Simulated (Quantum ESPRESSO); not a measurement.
# The (100) face of wurtzite AlN (24-atom slab): surface electronic structure, part 5 of 5

Wanted: the bands by layer, the work function or ionisation potential, and valence spectra of the (100) face of wurtzite AlN (24-atom slab).

Quantum ESPRESSO 7.5; DFT, PBEsol, plane waves, ultrasoft GBRV pseudopotentials, scalar-relativistic.

So far: The starting structure; Relaxing the atoms; Self-consistent run; Planar potential and vacuum level; Projected DOS and spectra; Bands by layer.

### 6. Bands by layer (continued)

A(k,E), total over k along the path and E. Zero: valence-band maximum.

Values in eV⁻¹, 12 rows by 16 columns, each cell a mean:
```
 5.9  4.1  2.8  3.7  5.0  5.9  5.6  5.0  4.5  4.0  3.9  5.8  6.6  6.0  5.1  6.1
 2.1  2.6  1.5  0.9  1.2  1.3  2.1  1.8  1.2  0.3  0.4  1.1  1.6  1.8  1.6  1.7
 0.4  0.6  1.5  1.8  1.3  0.7  1.7  1.8  1.8  1.8  1.6  1.1  1.3  1.6  1.7  0.6
 0.1  0.1  0.1  0.2  0.7  1.3  0.3  0.2  0.1  0.1  0.1  0.1  0.1  0.1  0.1  0.1
 0.1  0.1  0.1  0.1  0.2  0.2  0.2  0.1  0.1  0.1  0.1  0.1  0.1  0.1  0.1  0.1
 1.2  1.5  1.7  1.9  2.0  2.2  1.6  1.4  1.6  1.8  1.9  1.9  1.9  1.8  1.6  1.2
 2.5  3.5  5.1  6.3  9.3 10.5 10.2  7.7  6.1  4.7  3.5  3.4  3.2  3.3  2.3  2.2
 8.4  6.4  6.0  7.9  7.1  6.7  7.4 11.1 12.9 10.9 11.3 11.3 11.1 10.3  9.4  9.1
 5.1  5.8  6.3  5.0  4.8  4.0  4.9  4.4  2.8  5.0  4.0  3.8  4.8  6.3  7.0  5.0
 8.4  8.7  7.3  6.6  4.4  3.7  2.8  2.8  4.8  5.6  5.0  2.6  1.7  1.0  2.6  7.3
 4.9  6.1  6.5  3.7  2.8  3.0  3.8  4.3  3.5  3.9  6.7  7.4  4.1  3.7  6.0  5.4
 3.3  1.8  1.1  2.5  3.4  3.5  3.0  2.1  2.0  1.9  1.4  3.4  7.0  7.4  4.9  3.7
```
Columns: k along the path (Å⁻¹) from 0 to 3.28 (not evenly spaced); rows upwards: E (eV) from -6.40 to 6.02.

A(k,E), top over k along the path and E. Zero: valence-band maximum.

Values in eV⁻¹, 12 rows by 16 columns, each cell a mean:
```
0.74 0.54 0.38 0.54 0.80 0.98 0.90 0.73 0.67 0.53 0.54 0.75 0.99 1.00 0.77 0.76
0.67 0.72 0.30 0.13 0.13 0.16 0.27 0.24 0.16 0.08 0.16 0.37 0.35 0.27 0.20 0.58
0.15 0.25 0.68 0.79 0.54 0.27 0.70 0.82 0.84 0.84 0.72 0.48 0.49 0.56 0.62 0.24
0.02 0.02 0.03 0.05 0.26 0.51 0.13 0.05 0.05 0.04 0.03 0.02 0.02 0.02 0.02 0.02
0.02 0.02 0.03 0.03 0.04 0.04 0.04 0.03 0.03 0.03 0.03 0.03 0.03 0.03 0.03 0.02
0.49 0.61 0.64 0.66 0.66 0.73 0.53 0.47 0.55 0.64 0.72 0.76 0.78 0.78 0.69 0.52
0.57 0.59 0.84 1.22 1.71 1.77 1.78 1.49 1.22 1.12 0.75 0.71 0.74 0.69 0.38 0.52
1.27 1.09 0.97 1.03 0.79 0.86 0.92 1.45 1.61 1.22 1.47 1.50 1.53 1.52 1.52 1.40
0.74 0.80 0.94 0.80 0.97 0.84 0.99 0.87 0.69 0.80 0.68 0.65 0.63 0.79 1.02 0.72
1.48 1.45 1.24 1.09 0.61 0.52 0.46 0.53 0.85 1.14 0.80 0.34 0.22 0.14 0.34 1.29
0.57 0.89 0.98 0.65 0.54 0.57 0.72 0.71 0.60 0.63 1.15 1.29 0.81 0.76 0.92 0.62
0.51 0.26 0.12 0.29 0.44 0.45 0.31 0.20 0.17 0.14 0.11 0.43 0.96 1.01 0.79 0.58
```
Columns: k along the path (Å⁻¹) from 0 to 3.28 (not evenly spaced); rows upwards: E (eV) from -6.40 to 6.02.

A(k,E), middle over k along the path and E. Zero: valence-band maximum.

Values in eV⁻¹, 12 rows by 16 columns, each cell a mean:
```
1.52 1.04 0.66 0.62 0.81 1.03 1.00 1.06 0.93 0.96 0.89 1.58 1.69 1.48 1.25 1.62
0.20 0.34 0.27 0.23 0.37 0.41 0.54 0.40 0.28 0.05 0.04 0.08 0.28 0.47 0.47 0.15
0.02 0.02 0.02 0.02 0.04 0.04 0.04 0.03 0.03 0.02 0.02 0.03 0.05 0.07 0.06 0.03
0.01 0.01 0.01 0.02 0.03 0.05 0.02 0.02 0.02 0.02 0.01 0.02 0.02 0.02 0.02 0.01
0.02 0.02 0.02 0.02 0.03 0.03 0.03 0.03 0.02 0.02 0.02 0.02 0.02 0.02 0.02 0.02
0.04 0.05 0.07 0.11 0.15 0.17 0.13 0.10 0.10 0.09 0.07 0.06 0.05 0.05 0.05 0.04
0.45 0.84 1.22 1.40 2.14 2.49 2.32 1.75 1.44 0.88 0.69 0.70 0.63 0.70 0.60 0.40
2.18 1.59 1.52 2.06 1.88 1.85 2.13 2.99 3.52 3.40 3.32 3.23 3.02 2.70 2.32 2.32
1.35 1.58 1.44 1.19 0.97 0.70 0.89 0.82 0.33 1.20 0.85 0.80 1.23 1.69 1.76 1.31
2.03 2.27 1.77 1.51 1.12 0.93 0.63 0.60 1.10 1.28 1.40 0.74 0.50 0.28 0.80 1.76
1.47 1.51 1.53 0.83 0.53 0.57 0.81 0.94 0.69 0.85 1.52 1.75 0.97 0.83 1.61 1.64
0.79 0.48 0.32 0.63 0.91 0.92 0.81 0.56 0.60 0.60 0.47 0.98 1.87 1.99 1.16 0.86
```
Columns: k along the path (Å⁻¹) from 0 to 3.28 (not evenly spaced); rows upwards: E (eV) from -6.40 to 6.02.

Peaks of A(k,E) at the labelled points: for each region the eleven nearest the zero at most, each over 6 % of that point's highest, and the highest may be left out; weight and spread sum the levels within three half widths or 0.3 eV, so near peaks share levels. Peaks of the spectral function, the first 40 of 132 rows:

```tsv
point	weight on	E (eV)	A (1/eV)	weight near the peak	rms spread of levels (eV)
X	total	-3.32	6.289	3	0.104
X	total	-3.18	7.166	3	0.104
X	total	-3.1	6.822	3	0.104
X	total	-2.74	6.434	2	0.06
X	total	-2.66	6.429	2	0.06
X	total	-2.16	14.13	6	0.12
X	total	-2.08	12.99	9	0.159
X	total	-1.84	16.57	6	0.102
X	total	-1.3	8.936	3	0.125
X	total	-1.04	5.068	3	0.125
X	total	-0.18	8.148	2	0
X	top	-4.1	3.206	1.541	0.142
X	top	-3.88	3.172	1.454	0.121
X	top	-3.32	1.068	0.525	0.119
X	top	-3.08	1.378	0.525	0.119
X	top	-2.64	0.693	0.143	0.052
X	top	-2.18	3.256	1.105	0.071
X	top	-1.84	1.691	0.68	0.111
X	top	-1.3	1.156	0.389	0.125
X	top	-1.04	0.706	0.389	0.125
X	top	-0.18	3.647	0.91	0
X	top	4.1	3.38	0.847	0.004
X	middle	-4.44	4.495	1.67	0.083
X	middle	-3.84	5.095	1.485	0.064
X	middle	-3.32	1.861	0.619	0.09
X	middle	-3.2	1.499	0.619	0.09
X	middle	-2.74	2.284	0.812	0.06
X	middle	-2.64	2.495	0.812	0.06
X	middle	-2.18	2.863	0.861	0.075
X	middle	-1.84	5.779	1.767	0.073
X	middle	-1.3	1.775	0.677	0.133
X	middle	-1.04	1.422	0.677	0.133
X	middle	5.3	4.464	1.475	0.116
Γ	total	-2.48	8.417	4	0.198
Γ	total	-2.2	6.423	5	0.227
Γ	total	-2.04	7.373	5	0.157
Γ	total	-1.84	10.12	5	0.157
Γ	total	-1.58	6.329	3	0.112
Γ	total	-1.24	9.728	4	0.123
Γ	total	-0.88	12.56	6	0.143
```

States with weight above 0.08 nearest the zero at Y of the zone, within the window kept, -6.3 to 6.0 eV (levels that the program groups as degenerate share a row):

```tsv
E (eV)	weight, total	weight, top	weight, middle
-1.84	2.00	0.05	1.19
-1.78	2.00	0.11	0.49
-1.72	2.00	0.08	1.03
-1.51	2.00	0.53	0.21
-1.49	2.00	0.08	0.29
-1.22	2.00	0.10	0.57
-1.20	2.00	0.30	0.68
-0.96	2.00	0.10	0.92
-0.47	2.00	0.81	0.03
-0.16	2.00	0.70	0.07
```

States with weight above 0.08 nearest the zero at S of the zone, within the window kept, -6.3 to 6.0 eV (levels that the program groups as degenerate share a row):

```tsv
E (eV)	weight, total	weight, top	weight, middle
-2.55	2.00	0.36	0.57
-2.35	2.00	0.12	0.45
-1.90	2.00	0.32	0.58
-1.68	2.00	0.11	0.43
-1.63	2.00	0.75	0.28
-1.41	2.00	0.17	0.71
-1.38	2.00	0.04	0.86
-1.30	2.00	0.09	0.65
-1.14	2.00	0.81	0.07
0.00	2.00	0.90	0.01
```

### 7. What came out

| Property | Result |
| --- | --- |
| ionisation potential | 5.73 eV |
| electron affinity (Kohn–Sham) | 2.94 eV |

The valence top of the (100) face of wurtzite AlN (24-atom slab) lies 5.73 eV below the vacuum and the lowest empty level 2.94 eV. Only the strongest levels a point were stored, too few to count surface states. At 21.2 eV the valence spectrum has its highest listed peaks within 10.8 eV at 0.1 eV (N 2p), 1.2 eV (N 2p) and 5.1 eV (N 2p). At 1486.7 eV the valence spectrum has its highest listed peak within 13 eV at 5.1 eV (mixed, Al 3s leading), and the deeper N 2s line at 13.1 eV is higher still. The shell named is the one with most of the intensity, cross sections included, not always the one with most states there. In the main run, from 1486.7 eV towards hard X-rays the Al 3s share grows by 13 points, as its cross section falls more slowly with photon energy than those of the shells it gains on. The affinity uses the Kohn–Sham gap, which is too small, so the true affinity is lower and the true ionisation potential usually higher.

Wall times in the study that this comes from, which may hold more runs than are used here (PBEsol, AlN, 24 atoms, cutoff 544.2 eV), on shared hosts:

| program | run | k-mesh | hardware | wall time |
| --- | --- | --- | --- | --- |
| Quantum ESPRESSO's pw.x | relaxation of atoms | 8×4×1 | 4 MPI ranks of Arm Neoverse N1 | 50 min |
| Quantum ESPRESSO's pw.x | SCF | 8×6×1 | 4 MPI ranks of Arm Neoverse N1 | 6.5 min |
| Quantum ESPRESSO's pp.x and average.x | post-processing | 8×6×1 | 1 thread of Arm Neoverse N1 | 2.4 s |
| Quantum ESPRESSO's projwfc.x | projections | 8×6×1 | 4 MPI ranks of Arm Neoverse N1 | 4.9 s |
| Quantum ESPRESSO's pw.x | bands at fixed density | – | 4 MPI ranks of Arm Neoverse N1 | 4.4 min |

Each time is that of one step. Some steps read the files of earlier runs, which need not all be listed here.

[Logs are printed without paths, hosts, clocks, repeated set-up lines and the standing remarks that a program may print on its own settings, such as how far it seeks lower states.]

[Hosts, paths, dates, database ids (printed as entryN), source tags and the programs' standing remarks are cut or masked in the printed files.]

[Maps of the electrostatic potential energy from the unnamed code leave out the sawtooth potential of an applied field or a dipole correction, so their vacuum need not be flat; work functions include it.]
